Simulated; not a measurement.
## The substitutional impurity Cl_O in SnO2 (P4_2/mnm) at charge −1

How does the lattice of SnO2 (P4_2/mnm) respond to Cl_O at charge −1, and which states lie at the filling edge? The model is a cell of 72 host atoms with 1 O taken out and 1 Cl put in.

Calculated with an electronic-structure code; plane-wave PAW DFT, r2SCAN; relaxation and single points of a defect supercell at fixed charge in a uniform background.

## Step 1: The starting structure

The cell holds 72 atoms: 24 Sn, 47 O and 1 Cl. Cell: a = 9.516 Å, b = 9.516 Å, c = 9.602 Å, α = 90.0°, β = 90.0°, γ = 90.0°. It derives from SnO2 (space group P4_2/mnm). Nearest the centre at fractional (0.403, 0.597, 0.500): Cl28 at 0.00 Å, Sn25 at 2.06 Å, Sn62 at 2.07 Å, Sn68 at 2.07 Å, O45 at 2.61 Å, O65 at 2.92 Å, O71 at 2.92 Å, O30 at 2.92 Å. The cell carries charge −1.

As a file:

```xyz
72
Lattice="9.5155 0.0000 0.0000 0.0000 9.5155 0.0000 0.0000 0.0000 9.6020" Properties=species:S:1:pos:R:3 pbc="T T T"
Sn    2.3789    2.3789    1.6003
Sn    0.0000    0.0000    0.0000
O     0.9233    3.8345    1.6003
O     3.8345    0.9233    1.6003
O     1.4556    1.4556    0.0000
O     3.3022    3.3022    0.0000
Sn    2.3789    2.3789    4.8010
Sn    0.0000    0.0000    3.2007
O     0.9233    3.8345    4.8010
O     3.8345    0.9233    4.8010
O     1.4556    1.4556    3.2007
O     3.3022    3.3022    3.2007
Sn    2.3789    2.3789    8.0017
Sn    0.0000    0.0000    6.4014
O     0.9233    3.8345    8.0017
O     3.8345    0.9233    8.0017
O     1.4556    1.4556    6.4014
O     3.3022    3.3022    6.4014
Sn    2.3789    7.1366    1.6003
Sn    0.0000    4.7578    0.0000
O     0.9233    8.5922    1.6003
O     3.8345    5.6810    1.6003
O     1.4556    6.2134    0.0000
O     3.3022    8.0599    0.0000
Sn    2.3789    7.1366    4.8010
Sn    0.0000    4.7578    3.2007
O     0.9233    8.5922    4.8010
Cl    3.8345    5.6810    4.8010
O     1.4556    6.2134    3.2007
O     3.3022    8.0599    3.2007
Sn    2.3789    7.1366    8.0017
Sn    0.0000    4.7578    6.4014
O     0.9233    8.5922    8.0017
O     3.8345    5.6810    8.0017
O     1.4556    6.2134    6.4014
O     3.3022    8.0599    6.4014
Sn    7.1366    2.3789    1.6003
Sn    4.7578    0.0000    0.0000
O     5.6810    3.8345    1.6003
O     8.5922    0.9233    1.6003
O     6.2134    1.4556    0.0000
O     8.0599    3.3022    0.0000
Sn    7.1366    2.3789    4.8010
Sn    4.7578    0.0000    3.2007
O     5.6810    3.8345    4.8010
O     8.5922    0.9233    4.8010
O     6.2134    1.4556    3.2007
O     8.0599    3.3022    3.2007
Sn    7.1366    2.3789    8.0017
Sn    4.7578    0.0000    6.4014
O     5.6810    3.8345    8.0017
O     8.5922    0.9233    8.0017
O     6.2134    1.4556    6.4014
O     8.0599    3.3022    6.4014
Sn    7.1366    7.1366    1.6003
Sn    4.7578    4.7578    0.0000
O     5.6810    8.5922    1.6003
O     8.5922    5.6810    1.6003
O     6.2134    6.2134    0.0000
O     8.0599    8.0599    0.0000
Sn    7.1366    7.1366    4.8010
Sn    4.7578    4.7578    3.2007
O     5.6810    8.5922    4.8010
O     8.5922    5.6810    4.8010
O     6.2134    6.2134    3.2007
O     8.0599    8.0599    3.2007
Sn    7.1366    7.1366    8.0017
Sn    4.7578    4.7578    6.4014
O     5.6810    8.5922    8.0017
O     8.5922    5.6810    8.0017
O     6.2134    6.2134    6.4014
O     8.0599    8.0599    6.4014
```

Screening for the image-charge correction: ε∞ = (4.60, 4.60, 4.91), ε0 = (13.48, 13.48, 10.42), from a response run on this crystal (DFPT, PBEsol) at that run's own cell.

The cell's shortest repeat is 9.5 Å.

## Step 2: Relaxation, r2SCAN

Random displacements of about 0.05 Å break the site symmetry at the start, so that the relaxation can reach a distorted minimum if there is one. Forces are taken at one point at (¼, ¼, ¼). The cell holds 1 electron more than the neutral one, with a uniform background that keeps it neutral on the whole.

qm1.relax/input.yaml reads:

```yaml
crystal:
  lattice:
    - [4.75775154, 0.0, 0.0]
    - [0.0, 4.75775154, 0.0]
    - [0.0, 0.0, 3.20068146]
  atoms:
    - { symbol: Sn, position: [0.5, 0.5, 0.5] }
    - { symbol: Sn, position: [0.0, 0.0, 0.0] }
    - { symbol: O, position: [0.19405723, 0.80594277, 0.5] }
    - { symbol: O, position: [0.80594277, 0.19405723, 0.5] }
    - { symbol: O, position: [0.30594277, 0.30594277, 0.0] }
    - { symbol: O, position: [0.69405723, 0.69405723, 0.0] }
  supercell: [2, 2, 3]
  defects: [{ substitution: { at: 27, symbol: Cl } }]
total_charge: -1
basis:
  ecutwfc: 500
  xc_grid: 2
hamiltonian:
  xc: r2scan
  pseudopotentials: { kind: paw, paw: { folder: soft_1 } }
kpoints:
  mp_grid: { grid: [1, 1, 1], shift: [0.25, 0.25, 0.25] }
scf:
  occupations: { method: fixed }
  max_iter: 100
output:
  forces: true
  charged_corrections: { epsilon: [4.6, 4.6, 4.91], static_epsilon: [13.48, 13.48, 10.42] }
relax:
  f_tol: 0.02
  max_steps: 80
  random_displacement: { amplitude: 0.05, seed: 1007 }
checkpoint:
  write: "../qm1.relax.run"
  compress: false
  write_wavefunctions: true
  write_every: 100000
```

Command:

```console
dft run input.yaml --threads 4 --pin off --max-ram 15073MiB --backend cpu --events-out ev --progress --plain --runs-dir out
```

Numbers of over 12 decimals in the logs are rounded to 6 here.

The program printed:

```text
[... repeated set-up lines and file paths are left out, and long positions are rounded to six places ...]
Engine: dft, x86_64-unknown-linux-gnu
Pseudopotentials: kind: paw
Pseudopotential: Sn, paw, valence charge 14, recommended cutoff 500 eV (meta_gga), soft_1/Sn.paw
Pseudopotential: O, paw, valence charge 6, recommended cutoff 500 eV (meta_gga), soft_1/O.paw
Pseudopotential: Cl, paw, valence charge 7, recommended cutoff 500 eV (meta_gga), soft_1/Cl.paw
Functional definition: r2SCAN
  parameter k0 = 0.174
  parameter k1 = 0.065
  parameter a1 = 4.9479
  exchange = r2scan_x(k0 = k0, k1 = k1, a1 = a1)
  correlation = r2scan_c
Crystal: 72 atoms, lattice volume = 869.415 Å³
Basis set: ecut = 500 eV, 22119 PW (Γ), exchange–correlation on 144×144×144 points (8 copies of the dense FFT grid, shifted against one another)
Bands: 385, of which v1, the nominal top of the filled ones, is band 313 counted from 1 (312 counted from 0)
Symmetry: 1 space group operations
k-points: 1
Non-local potential: Sn, projectors of the file, l = 0: 2, l = 1: 2, l = 2: 2, l = 3: 1
Non-local potential: O, projectors of the file, l = 0: 2, l = 1: 2, l = 2: 1
Non-local potential: Cl, projectors of the file, l = 0: 2, l = 1: 2, l = 2: 1
PAW form: soft (Blöchl's): semilocal exchange-correlation on the pseudo side does not see the compensation charge
PAW frozen core: Sn, regenerated for the run's functional (the file was generated under x = pbe(κ = 0.804, μ = 0.219515), c = pbe(β = 0.066725))
PAW frozen core: O, regenerated for the run's functional (the file was generated under x = pbe(κ = 0.804, μ = 0.219515), c = pbe(β = 0.066725))
PAW frozen core: Cl, regenerated for the run's functional (the file was generated under x = pbe(κ = 0.804, μ = 0.219515), c = pbe(β = 0.066725))
PAW one-centre angular grid: Sn, 590 points (default); XC on 160 Gauss nodes
PAW one-centre angular grid: O, 302 points (default); XC on 160 Gauss nodes
PAW one-centre angular grid: Cl, 302 points (default); XC on 160 Gauss nodes
Initial density: superposition of atomic densities (chi_scale 0.1, normalization cell, long waves kept (reshape's long-wave potential 0.11 eV rms))
Initial wavefunctions: pseudopotential atomic-orbital guess
Functional: x = r2scan, c = r2scan; τ floored in thin density (d = 2e-4 eV/Å³)
SCF iter   1: F=—  HF=-172727.295548 eV  |F-HF|=—  |Δ(HF+E_count)|=         —  Δρ=8.06e-2  dr2=4.82e1  dr2_τ=6.23e0  ethr=3.10e-3  ⟨swp⟩=4.0  Hψ=1240  notcnv=0  defer=69
preconditioner: auto → Resta (q_TF=auto, 2.583 Å⁻¹)  ε∞=3.2  [insulator: Δε(μ)=1.483 eV  Ē_g=21.099 eV  n_scr=250 (ndim 8)  ℏωp=31.5 eV  f_vac=0.000  ε∞_Penn≈3.2]
SCF iter   2: F=—  HF=-172722.823126 eV  |F-HF|=—  |Δ(HF+E_count)|=    4.47e0  Δρ=3.97e-2  dr2=7.61e0  dr2_τ=7.86e-1  ethr=3.10e-3  ⟨swp⟩=4.0  Hψ=622  notcnv=0  defer=69
SCF iter   3: F=—  HF=-172724.234694 eV  |F-HF|=—  |Δ(HF+E_count)|=    1.41e0  Δρ=1.33e-2  dr2=1.20e0  dr2_τ=8.90e-2  ethr=1.22e-3  ⟨swp⟩=4.0  Hψ=471  notcnv=0  defer=70
SCF iter   4: F=—  HF=-172724.357869 eV  |F-HF|=—  |Δ(HF+E_count)|=   1.23e-1  Δρ=2.79e-3  dr2=3.69e-2  dr2_τ=5.98e-3  ethr=1.92e-4  ⟨swp⟩=4.0  Hψ=738  notcnv=0  defer=70
SCF iter   5: F=—  HF=-172724.371285 eV  |F-HF|=—  |Δ(HF+E_count)|=   1.34e-2  Δρ=8.77e-4  dr2=4.39e-3  dr2_τ=5.97e-4  ethr=5.90e-6  ⟨swp⟩=3.0  Hψ=506  notcnv=0  defer=70
SCF iter   6: F=—  HF=-172724.373168 eV  |F-HF|=—  |Δ(HF+E_count)|=   1.88e-3  Δρ=4.12e-4  dr2=1.04e-3  dr2_τ=1.32e-4  ethr=7.02e-7  ⟨swp⟩=2.0  Hψ=571  notcnv=0  defer=70
SCF iter   7: F=—  HF=-172724.373200 eV  |F-HF|=—  |Δ(HF+E_count)|=   3.21e-5  Δρ=9.56e-5  dr2=5.91e-5  dr2_τ=3.72e-6  ethr=1.66e-7  ⟨swp⟩=2.0  Hψ=456  notcnv=0  defer=70
SCF iter   8: F=-172724.373209 eV  HF=-172724.373213 eV  |F-HF|=3.99e-6  |Δ(HF+E_count)|=   1.28e-5  Δρ=3.28e-5  dr2=7.42e-6  dr2_τ=8.13e-7  ethr=1.60e-9  ⟨swp⟩=5.0  Hψ=1362  notcnv=0
SCF 1 converged in 8 iterations: F = -172724.373209 eV  dr2 = 7.42e-6
  greatest PAW one-centre occupation: 0.996 electrons in one spin orbital (limit 2), on the Sn atom at site 43 (counted from 0), in its partial waves of l = 2
relax step   1: F+E_penalty+E_count = -172724.37320876 eV  Δ(F+E_penalty+E_count) = +0.000e0 eV  max|allowed force component| = 1.160e1 eV/Å  Δτ_max = 0.0000 Å  (8 SCF iters, dr2 threshold 1.00e-5 eV, accepted)
[... the SCF cycles and remarks between the steps are left out from here to the last step ...]
relax step   2: F+E_penalty+E_count = -172729.99640944 eV  Δ(F+E_penalty+E_count) = -5.623e0 eV  max|allowed force component| = 3.443e0 eV/Å  Δτ_max = 0.1949 Å  (6 SCF iters, dr2 threshold 1.00e-4 eV, accepted)
relax step   3: F+E_penalty+E_count = -172731.75156026 eV  Δ(F+E_penalty+E_count) = -1.755e0 eV  max|allowed force component| = 7.795e-1 eV/Å  Δτ_max = 0.2000 Å  (7 SCF iters, dr2 threshold 1.00e-4 eV, accepted)
relax step   4: F+E_penalty+E_count = -172731.83349572 eV  Δ(F+E_penalty+E_count) = -8.194e-2 eV  max|allowed force component| = 3.540e-1 eV/Å  Δτ_max = 0.1397 Å  (6 SCF iters, dr2 threshold 3.80e-5 eV, accepted)
relax step   5: F+E_penalty+E_count = -172731.85685341 eV  Δ(F+E_penalty+E_count) = -2.336e-2 eV  max|allowed force component| = 3.578e-2 eV/Å  Δτ_max = 0.0314 Å  (6 SCF iters, dr2 threshold 7.83e-6 eV, accepted)
SCF iter   1: F=—  HF=-172731.852391 eV  |F-HF|=—  |Δ(HF+E_count)|=         —  Δρ=8.06e-4  dr2=2.34e-3  dr2_τ=4.01e-2  ethr=8.46e-6  ⟨swp⟩=6.0  Hψ=866  notcnv=0  defer=70
SCF iter   2: F=—  HF=-172731.856572 eV  |F-HF|=—  |Δ(HF+E_count)|=   4.18e-3  Δρ=4.06e-4  dr2=6.32e-4  dr2_τ=4.30e-5  ethr=3.75e-7  ⟨swp⟩=2.0  Hψ=733  notcnv=0  defer=70
SCF iter   3: F=—  HF=-172731.856625 eV  |F-HF|=—  |Δ(HF+E_count)|=   5.21e-5  Δρ=1.12e-4  dr2=6.80e-5  dr2_τ=1.16e-5  ethr=1.01e-7  ⟨swp⟩=2.0  Hψ=631  notcnv=0  defer=70
SCF iter   4: F=—  HF=-172731.857719 eV  |F-HF|=—  |Δ(HF+E_count)|=   1.09e-3  Δρ=5.02e-5  dr2=1.48e-5  dr2_τ=2.23e-6  ethr=1.09e-8  ⟨swp⟩=2.0  Hψ=631  notcnv=0  defer=67
SCF iter   5: F=—  HF=-172731.857721 eV  |F-HF|=—  |Δ(HF+E_count)|=   1.50e-6  Δρ=1.60e-5  dr2=1.35e-6  dr2_τ=1.54e-7  ethr=2.37e-9  ⟨swp⟩=2.0  Hψ=504  notcnv=0  defer=67
SCF iter   6: F=—  HF=-172731.857722 eV  |F-HF|=—  |Δ(HF+E_count)|=   9.65e-7  Δρ=5.21e-6  dr2=1.61e-7  dr2_τ=1.75e-8  ethr=2.15e-10  ⟨swp⟩=2.0  Hψ=631  notcnv=0  defer=67
SCF iter   7: F=-172731.857722 eV  HF=-172731.857722 eV  |F-HF|=1.43e-8  |Δ(HF+E_count)|=   6.06e-8  Δρ=2.56e-6  dr2=4.20e-8  dr2_τ=4.95e-9  ethr=1.60e-11  ⟨swp⟩=4.0  Hψ=1160  notcnv=0
SCF 6 converged in 7 iterations: F = -172731.857722 eV  dr2 = 4.20e-8
relax step   6: F+E_penalty+E_count = -172731.85772170 eV  Δ(F+E_penalty+E_count) = -8.683e-4 eV  max|allowed force component| = 1.520e-2 eV/Å  Δτ_max = 0.0323 Å  (7 SCF iters, accepted)
NSCF: frozen V_eff on 1 k-points
the band table was solved once a step of the walk had ended and its energy, with any forces and stress, was formed, with the checks that follow a solve (1663 applications of the Hamiltonian). They found nothing against the state; [...]
iter 1 solved again at ethr=6.70e-12 eV; its pass at ethr=3.10e-3 eV (dr2=4.19e-8 eV) is discarded
SCF iter   1: F=—  HF=-172731.857722 eV  |F-HF|=—  |Δ(HF+E_count)|=         —  Δρ=2.56e-6  dr2=4.20e-8  dr2_τ=4.94e-9  ethr=6.70e-12  ⟨swp⟩=1.0  Hψ=1069  notcnv=0
SCF iter   2: F=-172731.857722 eV  HF=-172731.857722 eV  |F-HF|=2.91e-9  |Δ(HF+E_count)|=   1.40e-9  Δρ=9.65e-7  dr2=5.77e-9  dr2_τ=1.06e-9  ethr=6.70e-12  ⟨swp⟩=4.0  Hψ=1065  notcnv=0
SCF 7 converged in 2 iterations: F = -172731.857722 eV  dr2 = 5.77e-9
NSCF: frozen V_eff on 1 k-points
the band table was solved once a step of the walk had ended and its energy, with any forces and stress, was formed, with the checks that follow a solve (1212 applications of the Hamiltonian). They found nothing against the state; [...]
SCF converged after 2 iterations
Free energy (F): -172731.857722 eV
Harris-Foulkes:  -172731.857722 eV  (|F-HF|=2.91e-9)
Internal energy: -172731.857722 eV  (E = F + TS)
E sigma→0 (E₀):  -172731.857722 eV
Fermi energy:    11.936625 eV
--- Per-component energies (eV) ---
  E_band       = -1805.901627
  E_kinetic    = 12286.093812
  E_local      = -38122.717043  (includes V_loc(G=0)·N_el)
  E_nonlocal   = 5961.860620
  E_hartree    = 17451.684614
  E_xc         = -6212.629530
  E_vxc        = -6971.792752  (∫ρ·V_xc dr)
  E_paw        = -114019.714037  (= ΣΔE_a)
  E_vpaw       = -10297.852345  (= ΣTr[D̂ρ^β])
  E_aug_tail   = 0.014815  (compensation charges beyond the density's cutoff)
  E_vtau       = 435.122026  (kinetic-family band-sum trace: ∫τ·v_τ [+ j·A + Jᵃ·Aᵃ] dr)
  E_ewald      = -50092.461042
  E_core_change = 16.010069  (= ΣΔE_core)
  E_smearing   = -0.000000  (= −TS)
  E_closure    = 0.000000  (closes the sum)
  E_deformation_potential = -17.797535  (in the stress; not in F)
  Σ components = -172731.857722   (vs F -172731.857722, Δ=0.00e0)
--- Forces (eV/Å), atoms counted from 1 ---
  atom   1  Sn     0.00199294    -0.00002502     0.00131142
  atom   2  Sn    -0.00015122    -0.00179205    -0.00146642
  [... 22 atoms left out ...]
  atom  25  Sn     0.00440876    -0.00416641     0.00208611
  [... 2 atoms left out ...]
  atom  28  Cl    -0.00919433     0.00372072    -0.00906293
  atom  29  O      0.00132348     0.00155541     0.00870975
  [... 5 atoms left out ...]
  atom  35  O     -0.00505454     0.00263013     0.01021791
  atom  36  O      0.00058626    -0.00112376    -0.00553581
  [... 8 atoms left out ...]
  atom  45  O      0.00426269    -0.00863609    -0.00397385
  [... 16 atoms left out ...]
  atom  62  Sn     0.00476395    -0.00513353    -0.00452856
  [... 2 atoms left out ...]
  atom  65  O     -0.00014979    -0.00083305     0.00295325
  [... 2 atoms left out ...]
  atom  68  Sn     0.00272210     0.00026460     0.00170392
  [... 2 atoms left out ...]
  atom  71  O      0.00614125    -0.00007271     0.01140299
  [... 1 atom left out ...]
  max |Σ_I F_I| component: 2.40e-3 eV/Å
--- Charged-cell corrections in eV (Makov–Payne, q = -1.000 e, ε = [13.480, 13.480, 10.420]) ---
  F (periodic)     = -172731.857722  (uncorrected; the corrections below are reported, never added to it)
  E_corr1          = +0.171879  (monopole, q²α_M/2ε̄L, of the cell on which ε is isotropic)
  F Makov-Payne    = -172731.685842  (F + E_corr1; no measured alignment; for a localised charge, not one spread in a band: unchecked)
  no potential alignment in this run, which stands beside a crystal: run the host's input off dft write-host-input, and read the two finished runs by dft place-levels (neither reads a slab, a wire or a sheet, whose cell leaves a vacuum)
--- Band table (eV) ---
  k-point 0: bands = ["-12.9120", "-12.7329", "-12.6373", "-12.5803", [... 377 left out ...] "20.9468", "20.9724", "20.9872", "21.0470"]
--- Relaxed structure (6 steps of the walk, 6 accepted, 0 SCFs on fresh bases) ---
  F+E_penalty+E_count = -172731.85772170 eV   max|allowed force component| = 1.520e-2 eV/Å
  atoms:
    - { symbol: Sn, position: [0.250043, 0.249900, 0.166025] }
    - { symbol: Sn, position: [0.004762, -0.004564, -0.000237] }
    [... 22 atoms left out ...]
    - { symbol: Sn, position: [0.221680, 0.777819, 0.499715] }
    [... 2 atoms left out ...]
    - { symbol: Cl, position: [0.398517, 0.605829, 0.499988] }
    - { symbol: O, position: [0.145237, 0.660750, 0.334453] }
    [... 5 atoms left out ...]
    - { symbol: O, position: [0.145445, 0.660648, 0.664283] }
    - { symbol: O, position: [0.338520, 0.855580, 0.665024] }
    [... 8 atoms left out ...]
    - { symbol: O, position: [0.599899, 0.399926, 0.499836] }
    [... 16 atoms left out ...]
    - { symbol: Sn, position: [0.519845, 0.480375, 0.318343] }
    [... 2 atoms left out ...]
    - { symbol: O, position: [0.657221, 0.645936, 0.331271] }
    [... 2 atoms left out ...]
    - { symbol: Sn, position: [0.519806, 0.480063, 0.681404] }
    [... 2 atoms left out ...]
    - { symbol: O, position: [0.656882, 0.646044, 0.667440] }
    [... 1 atom left out ...]
```

Elapsed: 3.7 min, on 4 threads of Intel Xeon Platinum 8259CL at 2.50GHz (Skylake/Cascade Lake), shared host; peak memory 2.8 GiB; 13 min of CPU time.

Step by step:

```
step  energy less that of the first step (eV)  largest force component (eV/Å)
   1                                   0.0000                         11.5994
   2                                  -5.6232                          3.4427
   3                                  -7.3784                          0.7795
   4                                  -7.4603                          0.3540
   5                                  -7.4836                          0.0358
   6                                  -7.4845                          0.0152
```

The atoms that moved most (Å, from the sites as typed, ahead of the random displacement, the mean shift of all atoms taken out):

```
atom      dx      dy      dz  length
Sn25  -0.266   0.260  -0.001   0.372
Sn68   0.192  -0.195   0.144   0.309
Sn62   0.192  -0.192  -0.142   0.306
 O27  -0.160   0.156   0.000   0.224
 O51   0.059  -0.064   0.155   0.178
 O39   0.058  -0.064  -0.153   0.176
 O36  -0.078   0.077  -0.014   0.110
 O30  -0.076   0.074   0.020   0.108
```

The largest force component ends at 0.0152 eV/Å, within the tolerance of 0.02 eV/Å. The energy fell by 7.48 eV, counted from the randomly displaced start.

Neighbours of Cl28 at the end:

```
atom  distance (Å)
Sn25         2.347
Sn68         2.408
Sn62         2.408
 O45         2.741
 O30         2.909
 O36         2.913
 O35         2.926
 O29         2.934
 O71         2.962
 O65         2.972
```

[end of part 1 of 2]

[Logs are printed without paths, hosts, clocks, repeated set-up lines and the standing remarks that a program may print on its own settings, such as how far it seeks lower states.]

[Hosts, paths, dates, database ids (printed as entryN), source tags and the programs' standing remarks are cut or masked in the printed files.]

[A defect's name tells the site on which it was built; relaxed atoms can leave that site.]

[For some hosts the program warned that the k-mesh of the response run may be too coarse for force constants and the static dielectric constant; such warnings are not shown here.]
